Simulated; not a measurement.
## Cooling Ta2O5 (98 atoms) from the melt by DFT dynamics

What local order forms when Ta2O5 (98 atoms) is quenched by DFT dynamics?

Program: an electronic-structure code. Level of theory: Kohn-Sham DFT, PBE, PAW (set soft_2), plane waves. Results are calculated unless marked as measured.

**What experiment says.** An annealed ion-beam-sputtered amorphous Ta2O5 film was measured at room temperature by normal-incidence synchrotron X-ray total scattering, showing a very weak O-O contribution (“Deep insights into the local structure of amorphous Ta2O5 thin films by X-ray pair distribution function analysis”, 2021, arxiv:2111.13554): nearest O–O distance 2.7 Å; number of O about Ta 6.5 (by electron diffraction PDF + RMC refinement).

Report form: the programs' logs are mostly left out.

## 1. Set-up

The cell holds 98 atoms: 70 O and 28 Ta. Cell: a = 11.112 Å, b = 11.112 Å, c = 11.112 Å, α = 90.0°, β = 90.0°, γ = 90.0°. 98 atoms (70 O, 28 Ta) packed at random in a cube at 7.49 g/cm³ and pushed apart as soft spheres, cations and anions kept from their own kind; a start for melting by ab initio MD, not an equilibrated structure.

What the set-up can't give: The Brillouin zone is sampled at Γ only, in a cell whose shortest periodic width is 11 Å. The levels lack spin–orbit coupling, which is large for the heavy elements here.

## 2. Single point at the start

The forces at the start show how far the geometry lies from a minimum of this functional.

input.yaml reads:

```yaml
crystal:
  lattice:
    - [11.1116, 0.0, 0.0]
    - [0.0, 11.1116, 0.0]
    - [0.0, 0.0, 11.1116]
  atoms:
    - { symbol: O, position: [0.20536, 0.07074, 0.62485] }
    - { symbol: O, position: [0.33089, 0.96343, 0.33495] }
    - { symbol: O, position: [0.1067, 0.46484, 0.37024] }
    - { symbol: O, position: [0.33079, 0.74252, 0.4594] }
    - { symbol: O, position: [0.98828, 0.72323, 0.46921] }
    - { symbol: O, position: [0.08876, 0.73019, 0.02421] }
    - { symbol: O, position: [0.2724, 0.5188, 0.46934] }
    - { symbol: O, position: [0.19993, 0.18189, 0.15538] }
    - { symbol: O, position: [0.45597, 0.58806, 0.42824] }
    - { symbol: O, position: [0.58708, 0.04646, 0.23398] }
    - { symbol: O, position: [0.64517, 0.94309, 0.6518] }
    - { symbol: O, position: [0.08834, 0.91377, 0.55781] }
    - { symbol: O, position: [0.14607, 0.69283, 0.6782] }
    - { symbol: O, position: [0.41162, 0.33503, 0.45609] }
    - { symbol: O, position: [0.61429, 0.87757, 0.83872] }
    - { symbol: O, position: [0.66547, 0.28448, 0.9118] }
    - { symbol: O, position: [0.87915, 0.55957, 0.5803] }
    - { symbol: O, position: [0.60523, 0.35023, 0.73226] }
    - { symbol: O, position: [0.35069, 0.57678, 0.64454] }
    - { symbol: O, position: [0.4191, 0.31033, 0.65489] }
    - { symbol: O, position: [0.16901, 0.56387, 0.20025] }
    - { symbol: O, position: [0.38243, 0.23899, 0.85385] }
    - { symbol: O, position: [0.37328, 0.61684, 0.24772] }
    - { symbol: O, position: [0.88819, 0.33699, 0.94041] }
    - { symbol: O, position: [0.35176, 0.48313, 0.06067] }
    - { symbol: O, position: [0.07655, 0.10757, 0.43645] }
    - { symbol: O, position: [0.50621, 0.34563, 0.20392] }
    - { symbol: O, position: [0.23796, 0.6054, 0.88089] }
    - { symbol: O, position: [0.46743, 0.42514, 0.88887] }
    - { symbol: O, position: [0.62125, 0.37725, 0.50384] }
    - { symbol: O, position: [0.27149, 0.29975, 0.3009] }
    - { symbol: O, position: [0.95565, 0.24718, 0.77437] }
    - { symbol: O, position: [0.47896, 0.11518, 0.48675] }
    - { symbol: O, position: [0.28457, 0.8328, 0.89937] }
    - { symbol: O, position: [0.70496, 0.7072, 0.89295] }
    - { symbol: O, position: [0.73936, 0.3186, 0.17018] }
    - { symbol: O, position: [0.71197, 0.4791, 0.89961] }
    - { symbol: O, position: [0.9945, 0.44129, 0.80595] }
    - { symbol: O, position: [0.50534, 0.74076, 0.71849] }
    - { symbol: O, position: [0.93915, 0.49295, 0.05559] }
    - { symbol: O, position: [0.07636, 0.55955, 0.5443] }
    - { symbol: O, position: [0.64497, 0.98003, 0.44673] }
    - { symbol: O, position: [0.96746, 0.32145, 0.38566] }
    - { symbol: O, position: [0.73567, 0.6403, 0.70439] }
    - { symbol: O, position: [0.85535, 0.83405, 0.6422] }
    - { symbol: O, position: [0.55683, 0.5376, 0.2625] }
    - { symbol: O, position: [0.79903, 0.06145, 0.59609] }
    - { symbol: O, position: [0.8936, 0.68764, 0.04118] }
    - { symbol: O, position: [0.57443, 0.85073, 0.15467] }
    - { symbol: O, position: [0.09127, 0.39091, 0.97413] }
    - { symbol: O, position: [0.26781, 0.04348, 0.02723] }
    - { symbol: O, position: [0.56179, 0.06031, 0.0356] }
    - { symbol: O, position: [0.68835, 0.58595, 0.50797] }
    - { symbol: O, position: [0.45072, 0.73047, 0.95359] }
    - { symbol: O, position: [0.20588, 0.73204, 0.30296] }
    - { symbol: O, position: [0.83721, 0.12738, 0.32244] }
    - { symbol: O, position: [0.08363, 0.34594, 0.56348] }
    - { symbol: O, position: [0.02487, 0.76543, 0.82042] }
    - { symbol: O, position: [0.28254, 0.13112, 0.44997] }
    - { symbol: O, position: [0.73439, 0.69731, 0.21528] }
    - { symbol: O, position: [0.99895, 0.93227, 0.33753] }
    - { symbol: O, position: [0.56642, 0.79873, 0.52569] }
    - { symbol: O, position: [0.77407, 0.99556, 0.18269] }
    - { symbol: O, position: [0.11909, 0.9212, 0.97143] }
    - { symbol: O, position: [0.9478, 0.89045, 0.09545] }
    - { symbol: O, position: [0.12335, 0.1967, 0.91925] }
    - { symbol: O, position: [0.59099, 0.07892, 0.79817] }
    - { symbol: O, position: [0.78204, 0.98449, 0.8635] }
    - { symbol: O, position: [0.89307, 0.543, 0.24416] }
    - { symbol: O, position: [0.32158, 0.91217, 0.7186] }
    - { symbol: Ta, position: [0.40721, 0.10536, 0.69091] }
    - { symbol: Ta, position: [0.64513, 0.18676, 0.37634] }
    - { symbol: Ta, position: [0.17478, 0.4898, 0.71392] }
    - { symbol: Ta, position: [0.21638, 0.2509, 0.72852] }
    - { symbol: Ta, position: [0.36433, 0.2754, 0.06434] }
    - { symbol: Ta, position: [0.7524, 0.14387, 0.03827] }
    - { symbol: Ta, position: [0.80484, 0.42075, 0.7227] }
    - { symbol: Ta, position: [0.84071, 0.26414, 0.54049] }
    [... 14 atom lines left out ...]
    - { symbol: Ta, position: [0.01609, 0.70886, 0.21808] }
    - { symbol: Ta, position: [0.77755, 0.4339, 0.3786] }
    - { symbol: Ta, position: [0.68601, 0.53131, 0.09942] }
    - { symbol: Ta, position: [0.28558, 0.68026, 0.06992] }
    - { symbol: Ta, position: [0.97003, 0.05595, 0.91715] }
    - { symbol: Ta, position: [0.43771, 0.97362, 0.89272] }
kpoints:
  mp_grid: { grid: [1, 1, 1] }
hamiltonian:
  xc: pbe
scf:
  occupations: { method: fermi_dirac, width: 0.293 }
output:
  forces: true
```

Started as:

```bash
$ dft run input.yaml --threads 32 --pin off --max-ram 143360MiB --backend cuda --events-out ev --progress --plain --runs-dir out
```

Elapsed: 1.7 s, on 1 × NVIDIA GB200 with 32 threads of Arm Neoverse V2, shared host; peak memory 1.4 GiB.

That memory is the host's; the program planned up to 4.1 GiB on the GPU. Forces of this run were stored rounded, and per-atom blocks of the log weren't kept.

Numbers from this run:

| Item | Value |
| --- | --- |
| free energy | -317667.8948 eV |
| free energy per atom | -3241.5091 eV/atom |
| SCF cycles | 8 |
| r.m.s. force component | 2.109 eV/Å |
| longest force | 7.29 eV/Å |
| Fermi energy | 8.051 eV |

The r.m.s. force component of 2.1 eV/Å sets the starting point.

Length of the force by element:

| element | coordination | atoms | mean length of the force (eV/Å) | spread | least | most |
| --- | --- | --- | --- | --- | --- | --- |
| O | all | 70 | 3.20 | 1.35 | 0.684 | 6.15 |
| Ta | all | 28 | 3.76 | 1.53 | 1.09 | 7.29 |

## 3. Melting at 3400 K

The random start is held at a high temperature, to make it forget its packing.

Changes to input.yaml since step 2:

```diff
@@ -15 +15,8 @@
   forces: true
+md:
+  timestep: 1.5
+  n_steps: 660
+  ensemble: nvt_langevin
+  temperature: 3400
+  initial_velocities: maxwell_boltzmann
+  seed: 4764
```

The job ended after 4.6 min (1 × NVIDIA GB200 with 32 threads; peak memory 1.4 GiB; 19 min of CPU time).

That memory is the host's.

The program notes that it switched symmetry off.

Rows from the run:

| time (fs) | T (K) | potential (meV/atom) |
| --- | --- | --- |
| 0.0 | 3365 | 0.0 |
| 73.5 | 6217 | -1028.5 |
| 136.5 | 4808 | -1351.1 |
| 199.5 | 4521 | -1585.7 |
| 273.0 | 3943 | -1718.0 |
| 336.0 | 4380 | -1891.9 |
| 399.0 | 4078 | -1964.8 |
| 462.0 | 3547 | -1955.8 |
| 535.5 | 3032 | -1963.5 |
| 598.5 | 3252 | -1965.4 |
| 661.5 | 3172 | -1986.3 |
| 724.5 | 3647 | -1988.2 |
| 798.0 | 3394 | -1942.2 |
| 861.0 | 3571 | -1990.3 |
| 924.0 | 3273 | -1960.6 |
| 990.0 | 3456 | -1938.5 |

Mean square displacement from the first frame to the last: O 7.0 Å², Ta 2.5 Å².

Mean square displacement against time lag:

| time lag (fs) | O (Å²) | Ta (Å²) |
| --- | --- | --- |
| 2 | 0.00143 | 1.2e-4 |
| 21 | 0.206 | 0.0218 |
| 42 | 0.476 | 0.0740 |
| 63 | 0.674 | 0.141 |
| 82 | 0.818 | 0.207 |
| 104 | 0.954 | 0.276 |
| 124 | 1.09 | 0.342 |
| 144 | 1.21 | 0.399 |
| 165 | 1.32 | 0.456 |
| 186 | 1.44 | 0.507 |
| 207 | 1.55 | 0.557 |
| 226 | 1.67 | 0.603 |
| 248 | 1.78 | 0.653 |
| 268 | 1.90 | 0.702 |
| 288 | 2.00 | 0.745 |
| 309 | 2.09 | 0.791 |
| 330 | 2.17 | 0.837 |
| 351 | 2.24 | 0.883 |
| 370 | 2.31 | 0.927 |
| 392 | 2.39 | 0.972 |
| 412 | 2.48 | 1.02 |
| 432 | 2.57 | 1.06 |
| 453 | 2.66 | 1.10 |
| 474 | 2.76 | 1.14 |
| 495 | 2.85 | 1.19 |

Over the second half of 990 fs the temperature averages 3332 K with swings of 208 K r.m.s. From first frame to last O has the largest mean square displacement, 7.0 Å² at the end; the farthest move is 5.70 Å. By the end of the lags followed (0.49 ps), the least mobile element has a mean square displacement of 1.2 Å², too little over such short lags to show that the memory of the start is lost. The run spans 0.99 ps, too short for its means to be equilibrium values.

## 4. Liquid at 2550 K

The hot cell is sampled with a Nosé–Hoover thermostat, which disturbs diffusion little, and with stress on.

input.yaml reads:

```yaml
crystal:
  lattice:
    - [11.1116, 0.0, 0.0]
    - [0.0, 11.1116, 0.0]
    - [0.0, 0.0, 11.1116]
  atoms:
    - { symbol: O, position: [0.11935, 0.0027, 0.13392] }
    - { symbol: O, position: [0.38019, 0.10164, 0.29306] }
    - { symbol: O, position: [0.22174, 0.50293, 0.43045] }
    - { symbol: O, position: [0.26625, 0.79099, 0.85623] }
    [... 88 atom lines left out ...]
    - { symbol: Ta, position: [0.89291, 0.70366, 0.17909] }
    - { symbol: Ta, position: [0.85892, 0.52714, 0.40829] }
    - { symbol: Ta, position: [0.49761, 0.66215, 0.07104] }
    - { symbol: Ta, position: [0.2087, 0.6495, 0.03378] }
    - { symbol: Ta, position: [0.8912, 0.15265, 0.94788] }
    - { symbol: Ta, position: [0.37396, 0.91228, 0.91127] }
kpoints:
  mp_grid: { grid: [1, 1, 1] }
hamiltonian:
  xc: pbe
scf:
  occupations: { method: fermi_dirac, width: 0.22 }
output:
  forces: true
  stress: true
md:
  timestep: 1.5
  n_steps: 680
  ensemble: nvt_nose_hoover
  temperature: 2550
  initial_velocities: maxwell_boltzmann
  seed: 426
```

It took 4.1 min on 1 × NVIDIA GB200 with 32 threads; peak memory 1.3 GiB; 21 min of CPU time.

That memory is the host's.

The program notes that the SCF threshold is loose for the stress.

The trajectory, sampled:

| time (fs) | T (K) | potential (meV/atom) | conserved (meV/atom) |
| --- | --- | --- | --- |
| 0.0 | 2550 | 0.0 | 0.00 |
| 73.5 | 3101 | -105.5 | -0.66 |
| 145.5 | 2725 | -113.1 | -0.80 |
| 210.0 | 2929 | -160.9 | -0.62 |
| 283.5 | 2423 | -139.7 | -0.51 |
| 346.5 | 2576 | -195.0 | -0.92 |
| 420.0 | 2258 | -176.8 | -0.65 |
| 483.0 | 2413 | -200.1 | -0.81 |
| 546.0 | 2469 | -198.7 | -0.77 |
| 609.0 | 2458 | -171.5 | -0.53 |
| 682.5 | 2722 | -153.2 | -0.76 |
| 745.5 | 2778 | -142.5 | -0.55 |
| 819.0 | 2957 | -178.1 | -0.86 |
| 882.0 | 2705 | -160.6 | -0.78 |
| 955.5 | 2678 | -164.9 | -0.68 |
| 1020.0 | 2769 | -187.6 | -0.73 |

Mean square displacement from the first frame to the last: O 3.3 Å², Ta 1.4 Å².

Table of mean square displacement by time lag:

| time lag (fs) | O (Å²) | Ta (Å²) |
| --- | --- | --- |
| 2 | 9.4e-4 | 8.4e-5 |
| 22 | 0.152 | 0.0173 |
| 44 | 0.314 | 0.0559 |
| 64 | 0.414 | 0.105 |
| 86 | 0.478 | 0.156 |
| 106 | 0.536 | 0.204 |
| 128 | 0.595 | 0.247 |
| 148 | 0.653 | 0.285 |
| 171 | 0.713 | 0.320 |
| 192 | 0.766 | 0.351 |
| 213 | 0.817 | 0.380 |
| 234 | 0.868 | 0.408 |
| 255 | 0.920 | 0.437 |
| 276 | 0.981 | 0.465 |
| 297 | 1.04 | 0.494 |
| 318 | 1.09 | 0.522 |
| 340 | 1.15 | 0.553 |
| 362 | 1.21 | 0.582 |
| 382 | 1.27 | 0.611 |
| 404 | 1.33 | 0.639 |
| 424 | 1.38 | 0.668 |
| 446 | 1.44 | 0.696 |
| 466 | 1.49 | 0.725 |
| 488 | 1.55 | 0.755 |
| 510 | 1.62 | 0.786 |

From 545 steps of 1.5 fs, resolution about 41 cm-1. Table of vibrational density of states by wavenumber; read off at these points; values in 1e-3 per cm⁻¹:

| wavenumber (cm⁻¹) | O | Ta |
| --- | --- | --- |
| 0 | 0.317 | 0.779 |
| 61 | 0.391 | 1.07 |
| 102 | 0.598 | 1.34 |
| 163 | 0.863 | 0.912 |
| 204 | 0.925 | 0.558 |
| 265 | 1.34 | 0.255 |
| 306 | 1.4 | 0.189 |
| 347 | 1.43 | 0.146 |
| 367 | 1.41 | 0.12 |
| 408 | 1.24 | 0.0894 |
| 469 | 0.94 | 0.0666 |
| 510 | 0.936 | 0.0615 |
| 571 | 0.782 | 0.0467 |
| 612 | 0.669 | 0.0388 |
| 673 | 0.596 | 0.0299 |
| 714 | 0.485 | 0.0225 |
| 775 | 0.415 | 0.0164 |
| 816 | 0.325 | 0.0101 |
| 877 | 0.268 | 0.0122 |
| 918 | 0.247 | 0.0091 |
| 979 | 0.106 | 0.00384 |
| 1020 | 0.0572 | 0.00254 |
| 1081 | 0.0441 | 0.00234 |
| 1122 | 0.0397 | 0.00216 |
| 1183 | 0.0212 | 0.00127 |
| 1224 | 0.0183 | 0.00107 |
| 1285 | 0.0126 | 8.0e-4 |
| 1326 | 0.00924 | 6.3e-4 |
| 1387 | 0.00754 | 4.9e-4 |
| 1428 | 0.00671 | 4.4e-4 |
| 1489 | 0.0049 | 3.8e-4 |

Over the second half of 1020 fs the temperature averages 2637 K with swings of 163 K r.m.s. The conserved energy stays within 1.2 meV/atom, peak to peak. From first frame to last O has the largest mean square displacement, 3.3 Å² at the end; the farthest move is 3.65 Å. By the end of the lags followed (0.51 ps), the least mobile element has a mean square displacement of 0.79 Å², too little over such short lags to show that the memory of the start is lost. The vibrational density of states (O) has its highest peak at 347 cm⁻¹. The run spans 1.02 ps, too short for its means to be equilibrium values.

## 5. Distances and neighbours late in the run

The g(r) is a mean over the second half; what follows it is taken at the last frame.

Density 7.49 g/cm³, 14.00 Å³ an atom.

Mean of 14 frames. Pair distribution functions g(r), in bins of 0.1 Å:

| r (Å) | total | O-O | O-Ta | Ta-Ta |
| --- | --- | --- | --- | --- |
| 1.55 | 0.01 | 0.00 | 0.02 | 0.00 |
| 1.65 | 0.10 | 0.00 | 0.26 | 0.00 |
| 1.75 | 0.85 | 0.00 | 2.08 | 0.00 |
| 1.85 | 1.79 | 0.00 | 4.39 | 0.00 |
| 1.95 | 1.99 | 0.02 | 4.85 | 0.00 |
| 2.05 | 1.57 | 0.04 | 3.79 | 0.00 |
| 2.15 | 1.13 | 0.23 | 2.47 | 0.00 |
| 2.25 | 0.87 | 0.54 | 1.45 | 0.00 |
| 2.35 | 0.83 | 0.96 | 0.82 | 0.00 |
| 2.45 | 0.97 | 1.38 | 0.66 | 0.00 |
| 2.55 | 1.04 | 1.64 | 0.51 | 0.00 |
| 2.65 | 1.09 | 1.81 | 0.41 | 0.00 |
| 2.75 | 1.15 | 1.97 | 0.35 | 0.00 |
| 2.85 | 1.15 | 1.92 | 0.39 | 0.10 |
| 2.95 | 1.02 | 1.68 | 0.29 | 0.51 |
| 3.05 | 0.95 | 1.51 | 0.29 | 0.70 |
| 3.15 | 0.86 | 1.28 | 0.31 | 0.96 |
| 3.25 | 0.82 | 1.07 | 0.42 | 1.28 |
| 3.35 | 0.86 | 1.01 | 0.48 | 1.84 |
| 3.45 | 0.86 | 0.89 | 0.59 | 2.07 |
| 3.55 | 0.88 | 0.86 | 0.66 | 2.16 |
| 3.65 | 0.94 | 0.89 | 0.73 | 2.25 |
| 3.75 | 1.05 | 0.88 | 0.96 | 2.56 |
| 3.85 | 1.00 | 0.82 | 1.06 | 1.82 |
| 3.95 | 1.08 | 0.92 | 1.25 | 1.28 |
| 4.05 | 1.02 | 0.85 | 1.22 | 1.06 |
| 4.15 | 1.02 | 0.77 | 1.38 | 0.81 |
| 4.25 | 0.98 | 0.78 | 1.29 | 0.69 |
| 4.35 | 1.03 | 0.76 | 1.42 | 0.76 |
| 4.45 | 1.07 | 0.85 | 1.43 | 0.62 |
| 4.55 | 0.97 | 0.73 | 1.31 | 0.70 |
| 4.65 | 0.99 | 0.83 | 1.26 | 0.63 |
| 4.75 | 1.04 | 0.92 | 1.25 | 0.72 |
| 4.85 | 1.03 | 0.98 | 1.17 | 0.66 |
| 4.95 | 1.00 | 1.05 | 0.99 | 0.71 |
| 5.05 | 1.06 | 1.18 | 1.00 | 0.69 |
| 5.15 | 1.04 | 1.14 | 0.95 | 0.89 |
| 5.25 | 1.04 | 1.17 | 0.89 | 0.98 |
| 5.35 | 0.99 | 1.10 | 0.85 | 0.94 |
| 5.45 | 1.02 | 1.14 | 0.86 | 1.04 |
| 5.55 | 1.05 | 1.15 | 0.92 | 1.08 |

Bonds by pair of elements; cutoffs follow the first minimum of g(r), held within bounds set by covalent radii, and pairs that aren't listed don't count as bonded:

| pair A-B | cutoff (Å) | bonds | mean length (Å) | spread (Å) | shortest (Å) | B about A | A about B |
| --- | --- | --- | --- | --- | --- | --- | --- |
| O-Ta | 3.02 | 180 | 2.17 | 0.344 | 1.6 | 2.57 | 6.43 |

How many atoms have how many bonded neighbours:

| element | mean | 1 | 2 | 3 | 4 | 5 | 6 | 7 | 8 |
| --- | --- | --- | --- | --- | --- | --- | --- | --- | --- |
| O | 2.57 | 2 | 33 | 28 | 7 | 0 | 0 | 0 | 0 |
| Ta | 6.43 | 0 | 0 | 0 | 0 | 4 | 11 | 10 | 3 |

First main peaks of g(r), for some of the pairs, lie near 2.8 Å (O-O) and 1.9 Å (O-Ta). With the cutoffs above, 47 % of O atoms have 2 and 39 % of Ta atoms have 6 bonded neighbours.

## 6. Quench from 2550 to 300 K

The set temperature is lowered linearly, to freeze the liquid.

input.yaml reads:

```yaml
crystal:
  lattice:
    - [11.1116, 0.0, 0.0]
    - [0.0, 11.1116, 0.0]
    - [0.0, 0.0, 11.1116]
  atoms:
    - { symbol: O, position: [0.0302, 0.18869, 0.38558] }
    - { symbol: O, position: [0.36898, 0.13002, 0.27939] }
    - { symbol: O, position: [0.09958, 0.59469, 0.42548] }
    - { symbol: O, position: [0.30479, 0.77422, 0.83953] }
    [... 88 atom lines left out ...]
    - { symbol: Ta, position: [0.9747, 0.7171, 0.0466] }
    - { symbol: Ta, position: [0.85729, 0.57928, 0.30912] }
    - { symbol: Ta, position: [0.57541, 0.64583, 0.02139] }
    - { symbol: Ta, position: [0.27758, 0.63627, 0.0249] }
    - { symbol: Ta, position: [0.88281, 0.09055, 0.0039] }
    - { symbol: Ta, position: [0.36221, 0.94335, 0.90229] }
kpoints:
  mp_grid: { grid: [1, 1, 1] }
hamiltonian:
  xc: pbe
scf:
  occupations: { method: fermi_dirac, width: 0.22 }
output:
  forces: true
md:
  timestep: 1.5
  n_steps: 2180
  ensemble: nvt_langevin
  temperature: 2550
  initial_velocities: maxwell_boltzmann
  seed: 2482
  temperature_schedule: [{ n_steps: 2180, end_temperature: 300.0 }]
```

Elapsed: 11 min, on 1 × NVIDIA GB200 with 32 threads; peak memory 1.3 GiB.

That memory is the host's.

Rows from the run:

| time (fs) | T (K) | potential (meV/atom) |
| --- | --- | --- |
| 0.0 | 2524 | 0.0 |
| 231.0 | 2436 | -40.4 |
| 462.0 | 2428 | -31.4 |
| 660.0 | 2192 | -100.3 |
| 891.0 | 1692 | -59.1 |
| 1089.0 | 2000 | -107.3 |
| 1320.0 | 1850 | -121.4 |
| 1518.0 | 1807 | -181.9 |
| 1782.0 | 1485 | -218.1 |
| 1980.0 | 1189 | -227.7 |
| 2211.0 | 1118 | -260.2 |
| 2409.0 | 935 | -279.3 |
| 2640.0 | 763 | -313.2 |
| 2838.0 | 659 | -335.0 |
| 3069.0 | 622 | -361.1 |
| 3270.0 | 318 | -378.4 |

Mean square displacement at the end: O 2.8 Å², Ta 1.5 Å².

Potential energy along the quench, in blocks of steps:

| from (ps) | to (ps) | mean T (K) | potential energy (meV/atom, from the first step) |
| --- | --- | --- | --- |
| 0.00 | 0.23 | 2439 | -9.1 |
| 0.26 | 0.47 | 2319 | -38.0 |
| 0.49 | 0.73 | 2137 | -75.4 |
| 0.76 | 0.96 | 1957 | -86.5 |
| 0.99 | 1.22 | 1929 | -109.0 |
| 1.25 | 1.45 | 1749 | -125.6 |
| 1.49 | 1.72 | 1591 | -178.8 |
| 1.75 | 1.95 | 1437 | -208.1 |
| 1.98 | 2.21 | 1222 | -251.6 |
| 2.24 | 2.41 | 1085 | -280.1 |
| 2.44 | 2.64 | 913 | -309.2 |
| 2.67 | 2.84 | 687 | -332.9 |
| 2.87 | 3.07 | 619 | -349.0 |
| 3.10 | 3.27 | 391 | -371.7 |

The set temperature runs from 2550 K to 300 K at 688 K/ps. The potential energy falls by 363 meV/atom from the first block (2439 K) to the last (391 K); harmonic vibrations alone would give 265 meV/atom, and the rest comes from structural change and anharmonicity.

(Part 1 of 3 ends here.)

[Logs are printed without paths, hosts, clocks, repeated set-up lines and the standing remarks that a program may print on its own settings, such as how far it seeks lower states.]

[Hosts, paths, dates, database ids (printed as entryN), source tags and the programs' standing remarks are cut or masked in the printed files.]
